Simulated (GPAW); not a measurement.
# FeAs (Westerveldite): parallel, opposed and spinless runs

Aim: find out whether FeAs (Westerveldite) carries moments, and which collinear order costs least.

Method: PBE; plane waves with GPAW's PAW setups, scalar-relativistic, in GPAW 26.7.0.

**Measured values to reproduce.**

“The interplay between magnetism, structure, and strong electron-phonon coupling in binary FeAs under pressure” (2010, arxiv:1012.1391) quotes from earlier work for FeAs, orthorhombic MnP-type (high-quality samples, literature value): moment (Fe moment in the incommensurate spin-density-wave state) 0.5 μB [Literature value for a non-collinear incommensurate spin-density wave; moment is …].

This is a report of a sequence of runs, with most program output left out.

The database entry behind the starting cell differs from later determinations by our own check (old inner coordinates), so it need not match the best structure at ambient conditions.

## 1. The structure

The structure is orthorhombic, space group Pnma (No. 62). Conventional cell: a = 5.439 Å, b = 3.373 Å, c = 6.028 Å, α = 90.00°, β = 90.00°, γ = 90.00°. Fe has 6 As at 2.34 to 2.57 Å nearest. Nearest to As lie 6 Fe at 2.34 to 2.57 Å. Farther neighbours are not listed.

Coordinates:

```cif
data_structure
_symmetry_space_group_name_H-M 'Pnma'
_symmetry_Int_Tables_number 62
_cell_length_a 5.4390
_cell_length_b 3.3730
_cell_length_c 6.0280
_cell_angle_alpha 90.000
_cell_angle_beta 90.000
_cell_angle_gamma 90.000
_cell_volume 110.59
loop_
_atom_site_label
_atom_site_type_symbol
_atom_site_symmetry_multiplicity
_atom_site_Wyckoff_symbol
_atom_site_fract_x
_atom_site_fract_y
_atom_site_fract_z
_atom_site_occupancy
Fe1 Fe 4 c 0.99000 0.75000 0.19000 1
As1 As 4 c 0.80000 0.75000 0.58000 1
```

## 2. Run 1 (ferro ++++)

Parallel moments need no larger cell; this start tests for a ferromagnetic state only.

order1.py

```python
import json
import numpy as np
from ase import Atoms
from ase.parallel import paropen, parprint
from gpaw import GPAW

atoms = Atoms(['Fe', 'Fe', 'Fe', 'Fe', 'As', 'As', 'As', 'As'],
    cell=[[5.439, 0.0, 0.0],
         [0.0, 3.373, 0.0],
         [0.0, 0.0, 6.028]],
    scaled_positions=[[0.99, 0.75, 0.19],
         [0.01, 0.25, 0.81],
         [0.51, 0.25, 0.69],
         [0.49, 0.75, 0.31],
         [0.8, 0.75, 0.58],
         [0.2, 0.25, 0.42],
         [0.7, 0.25, 0.08],
         [0.3, 0.75, 0.92]],
    pbc=True,
    magmoms=[2.8, 2.8, 2.8, 2.8, 0.0, 0.0, 0.0, 0.0])
atoms.calc = GPAW(mode={'name': 'pw', 'ecut': 550},
    xc='PBE',
    kpts={'size': (6, 10, 6), 'gamma': True},
    occupations={'name': 'fermi-dirac', 'width': 0.05},
    convergence={'density': 1e-05, 'energy': 1e-05},
    maxiter=200,
    symmetry={'tolerance': 1e-4},
    txt='order1.txt')
e = atoms.get_potential_energy(force_consistent=True)
res = {'free_energy': e, 'energy_sigma0': atoms.get_potential_energy(), 'fermi_energy': atoms.calc.get_fermi_level()}
res['moments'] = atoms.get_magnetic_moments().tolist()
res['total'] = atoms.get_magnetic_moment()
parprint('site moments (muB):', np.round(res['moments'], 3))
parprint(f"total moment: {res['total']:.3f} muB")
parprint(f'free energy: {e:.6f} eV')
atoms.calc.write('order1.gpw')
with paropen('results.json', 'w') as f:
    json.dump(res, f)
```

Started as:

```bash
$ OMP_NUM_THREADS=1 mpirun -n 4 gpaw python order1.py > order1.log
```

Elapsed: 8.4 min, on 4 MPI ranks of Intel Xeon 6975P-C (Granite Rapids), shared host; peak memory 1.8 GiB; 34 min of CPU time.

Spin moment in the augmentation sphere by atom:

```tsv
atom	spin moment in the augmentation sphere (μB)
Fe1	0.780
Fe2	0.780
Fe3	0.780
Fe4	0.780
As5	-0.034
As6	-0.034
As7	-0.034
As8	-0.034
```

Read from the output:

```
magnetization : 2.912 μB
final state   : ferromagnetic
```

After 24 cycles the largest moment stands at 0.780 μB.

## 3. Order 2, typed as antiferro ++--

Another pattern of signs weighs the neighbour shells otherwise.

order2.py is the script of step 2 with these lines changed:

```diff
@@ -19,3 +19,3 @@
     pbc=True,
-    magmoms=[2.8, 2.8, 2.8, 2.8, 0.0, 0.0, 0.0, 0.0])
+    magmoms=[2.8, 2.8, -2.8, -2.8, 0.0, 0.0, 0.0, 0.0])
 atoms.calc = GPAW(mode={'name': 'pw', 'ecut': 550},
@@ -27,3 +27,3 @@
     symmetry={'tolerance': 1e-4},
-    txt='order1.txt')
+    txt='order2.txt')
 e = atoms.get_potential_energy(force_consistent=True)
@@ -35,3 +35,3 @@
 parprint(f'free energy: {e:.6f} eV')
-atoms.calc.write('order1.gpw')
+atoms.calc.write('order2.gpw')
 with paropen('results.json', 'w') as f:
```

Started as:

```bash
$ OMP_NUM_THREADS=1 mpirun -n 4 gpaw python order2.py > order2.log
```

The job ended after 8.3 min (4 MPI ranks; peak memory 1.7 GiB; 33 min of CPU time).

Spin moment in the augmentation sphere by atom:

```tsv
atom	spin moment in the augmentation sphere (μB)
Fe1	1.04
Fe2	1.04
Fe3	-1.04
Fe4	-1.04
As5	0.00
As6	0.00
As7	0.00
As8	0.00
```

This step gave:

| Item | Value |
| --- | --- |
| magnetization | 0 μB |
| final state | antiferromagnetic |

It lies 20.1 meV a seeded atom under the first start, and its largest moment is 1.04 μB against 0.780 μB.

## 4. Start 3: antiferro +-+-

Reversing part of the moments tests the sign of the couplings between them.

order3.py is the script of step 3 with these lines changed:

```diff
@@ -19,3 +19,3 @@
     pbc=True,
-    magmoms=[2.8, 2.8, -2.8, -2.8, 0.0, 0.0, 0.0, 0.0])
+    magmoms=[2.8, -2.8, 2.8, -2.8, 0.0, 0.0, 0.0, 0.0])
 atoms.calc = GPAW(mode={'name': 'pw', 'ecut': 550},
@@ -27,3 +27,3 @@
     symmetry={'tolerance': 1e-4},
-    txt='order2.txt')
+    txt='order3.txt')
 e = atoms.get_potential_energy(force_consistent=True)
@@ -35,3 +35,3 @@
 parprint(f'free energy: {e:.6f} eV')
-atoms.calc.write('order2.gpw')
+atoms.calc.write('order3.gpw')
 with paropen('results.json', 'w') as f:
```

Started as:

```bash
$ OMP_NUM_THREADS=1 mpirun -n 4 gpaw python order3.py > order3.log
```

Wall time 7.2 min (4 MPI ranks); peak memory 1.7 GiB.

Spin moment in the augmentation sphere by atom:

```tsv
atom	spin moment in the augmentation sphere (μB)
Fe1	1.27
Fe2	-1.27
Fe3	1.27
Fe4	-1.27
As5	0.00
As6	0.00
As7	0.00
As8	0.00
```

This step gave:

* magnetization: 0 μB
* final state: antiferromagnetic

It lies 32.4 meV a seeded atom under the first start, and its largest moment is 1.27 μB against 0.780 μB.

## 5. Order 4, typed as antiferro +--+

order4.py is the script of step 4 with these lines changed:

```diff
@@ -19,3 +19,3 @@
     pbc=True,
-    magmoms=[2.8, -2.8, 2.8, -2.8, 0.0, 0.0, 0.0, 0.0])
+    magmoms=[2.8, -2.8, -2.8, 2.8, 0.0, 0.0, 0.0, 0.0])
 atoms.calc = GPAW(mode={'name': 'pw', 'ecut': 550},
@@ -27,3 +27,3 @@
     symmetry={'tolerance': 1e-4},
-    txt='order3.txt')
+    txt='order4.txt')
 e = atoms.get_potential_energy(force_consistent=True)
@@ -35,3 +35,3 @@
 parprint(f'free energy: {e:.6f} eV')
-atoms.calc.write('order3.gpw')
+atoms.calc.write('order4.gpw')
 with paropen('results.json', 'w') as f:
```

Started as:

```bash
$ OMP_NUM_THREADS=1 mpirun -n 4 gpaw python order4.py > order4.log
```

Wall time 9.7 min (4 MPI ranks); peak memory 1.7 GiB.

Numbers from this step:

- magnetization: 0 μB
- final state: antiferromagnetic
- largest moment: 1.088 μB

It lies 25.0 meV a seeded atom under the first start, and its largest moment is 1.09 μB against 0.780 μB.

## 6. Start 5: ferri +++-

order5.py is the script of step 5 with these lines changed:

```diff
@@ -19,3 +19,3 @@
     pbc=True,
-    magmoms=[2.8, -2.8, -2.8, 2.8, 0.0, 0.0, 0.0, 0.0])
+    magmoms=[2.8, 2.8, 2.8, -2.8, 0.0, 0.0, 0.0, 0.0])
 atoms.calc = GPAW(mode={'name': 'pw', 'ecut': 550},
@@ -27,3 +27,3 @@
     symmetry={'tolerance': 1e-4},
-    txt='order4.txt')
+    txt='order5.txt')
 e = atoms.get_potential_energy(force_consistent=True)
@@ -35,3 +35,3 @@
 parprint(f'free energy: {e:.6f} eV')
-atoms.calc.write('order4.gpw')
+atoms.calc.write('order5.gpw')
 with paropen('results.json', 'w') as f:
```

Started as:

```bash
$ OMP_NUM_THREADS=1 mpirun -n 4 gpaw python order5.py > order5.log
```

Wall time 12 min (4 MPI ranks); peak memory 1.8 GiB.

This step gave:

```
magnetization  : 1.382 μB
final state    : ferrimagnetic
largest moment : 1.296 μB
```

It lies 17.8 meV a seeded atom under the first start, and its largest moment is 1.30 μB against 0.780 μB.

## 7. Order 6, typed as no spin polarisation

This run holds no moments, which gives a state to set the others against.

nospin.py is the script of step 6 with these lines changed:

```diff
@@ -18,4 +18,3 @@
          [0.3, 0.75, 0.92]],
-    pbc=True,
-    magmoms=[2.8, 2.8, 2.8, -2.8, 0.0, 0.0, 0.0, 0.0])
+    pbc=True)
 atoms.calc = GPAW(mode={'name': 'pw', 'ecut': 550},
@@ -27,11 +26,7 @@
     symmetry={'tolerance': 1e-4},
-    txt='order5.txt')
+    txt='nospin.txt')
 e = atoms.get_potential_energy(force_consistent=True)
 res = {'free_energy': e, 'energy_sigma0': atoms.get_potential_energy(), 'fermi_energy': atoms.calc.get_fermi_level()}
-res['moments'] = atoms.get_magnetic_moments().tolist()
-res['total'] = atoms.get_magnetic_moment()
-parprint('site moments (muB):', np.round(res['moments'], 3))
-parprint(f"total moment: {res['total']:.3f} muB")
 parprint(f'free energy: {e:.6f} eV')
-atoms.calc.write('order5.gpw')
+atoms.calc.write('nospin.gpw')
 with paropen('results.json', 'w') as f:
```

Started as:

```bash
$ OMP_NUM_THREADS=1 mpirun -n 4 gpaw python nospin.py > nospin.log
```

The job ended after 2.6 min (4 MPI ranks; peak memory 1.3 GiB).

Numbers from this step:

- final state: non-magnetic (no spin polarisation)

It lies 45.5 meV a seeded atom over the first start.

## 8. Ranking

These are free energies at a smearing of 0.05 eV, so its entropy term is in the differences. They are divided by the number of seeded atoms, so that cells of unlike size compare.

Orders:

```tsv
start	final state	typed order kept	energy over the lowest (meV a seeded atom)	largest site moment (μB)	net moment (μB a primitive cell)	mesh matched	CPU time (s)
ferro ++++	ferromagnetic	yes	32.38	0.7803	2.912	yes	2021
antiferro ++--	antiferromagnetic	yes	12.27	1.042	0	yes	1982
antiferro +-+-	antiferromagnetic	yes	0	1.269	0	yes	1730
antiferro +--+	antiferromagnetic	yes	7.389	1.088	0	yes	2320
ferri +++-	ferrimagnetic	yes	14.55	1.296	1.382	yes	2961
no spin polarisation	non-magnetic	-	77.86	0	0	yes	616
```

## 9. What came out

- lowest state found: antiferromagnetic (typed antiferro +-+-)
- largest site moment: 1.27 μB
- next state: antiferromagnetic, 7.39 meV a seeded atom higher
- energy gained by spin polarisation: 77.9 meV a seeded atom

**Reading.** The lowest state found is antiferromagnetic, reached from the start antiferro +-+-, with moments up to 1.27 μB. The next state costs 7.4 meV a seeded atom. This is the lowest of 6 finished starts, no proof of the ground state. Computed site moments are spin alone, inside the augmentation sphere; measured ones also hold the orbital part and what lies outside the sphere, and fluctuations can lower them.

Calculation against experiment:

```
        quantity  measured              PBE
moment (Fe) (μB)       0.5  1.27 (+153.9 %)
```

Measured values from arxiv:1012.1391 (2010).

**Verdict.** The moment is off by +153.9 %. No cell relaxation is part of this session.

[Logs and program files are shortened in this print: banners, set-up blocks, solver, clock and traceback lines can be left out without a mark of their own.]

[Logs are printed without paths, hosts, clocks, repeated set-up lines and the standing remarks that a program may print on its own settings, such as how far it seeks lower states.]

[Hosts, paths, dates, database ids (printed as entryN), source tags and the programs' standing remarks are cut or masked in the printed files.]

[Where a cell is said to come from a database of computed structures, the database is the Materials Project.]
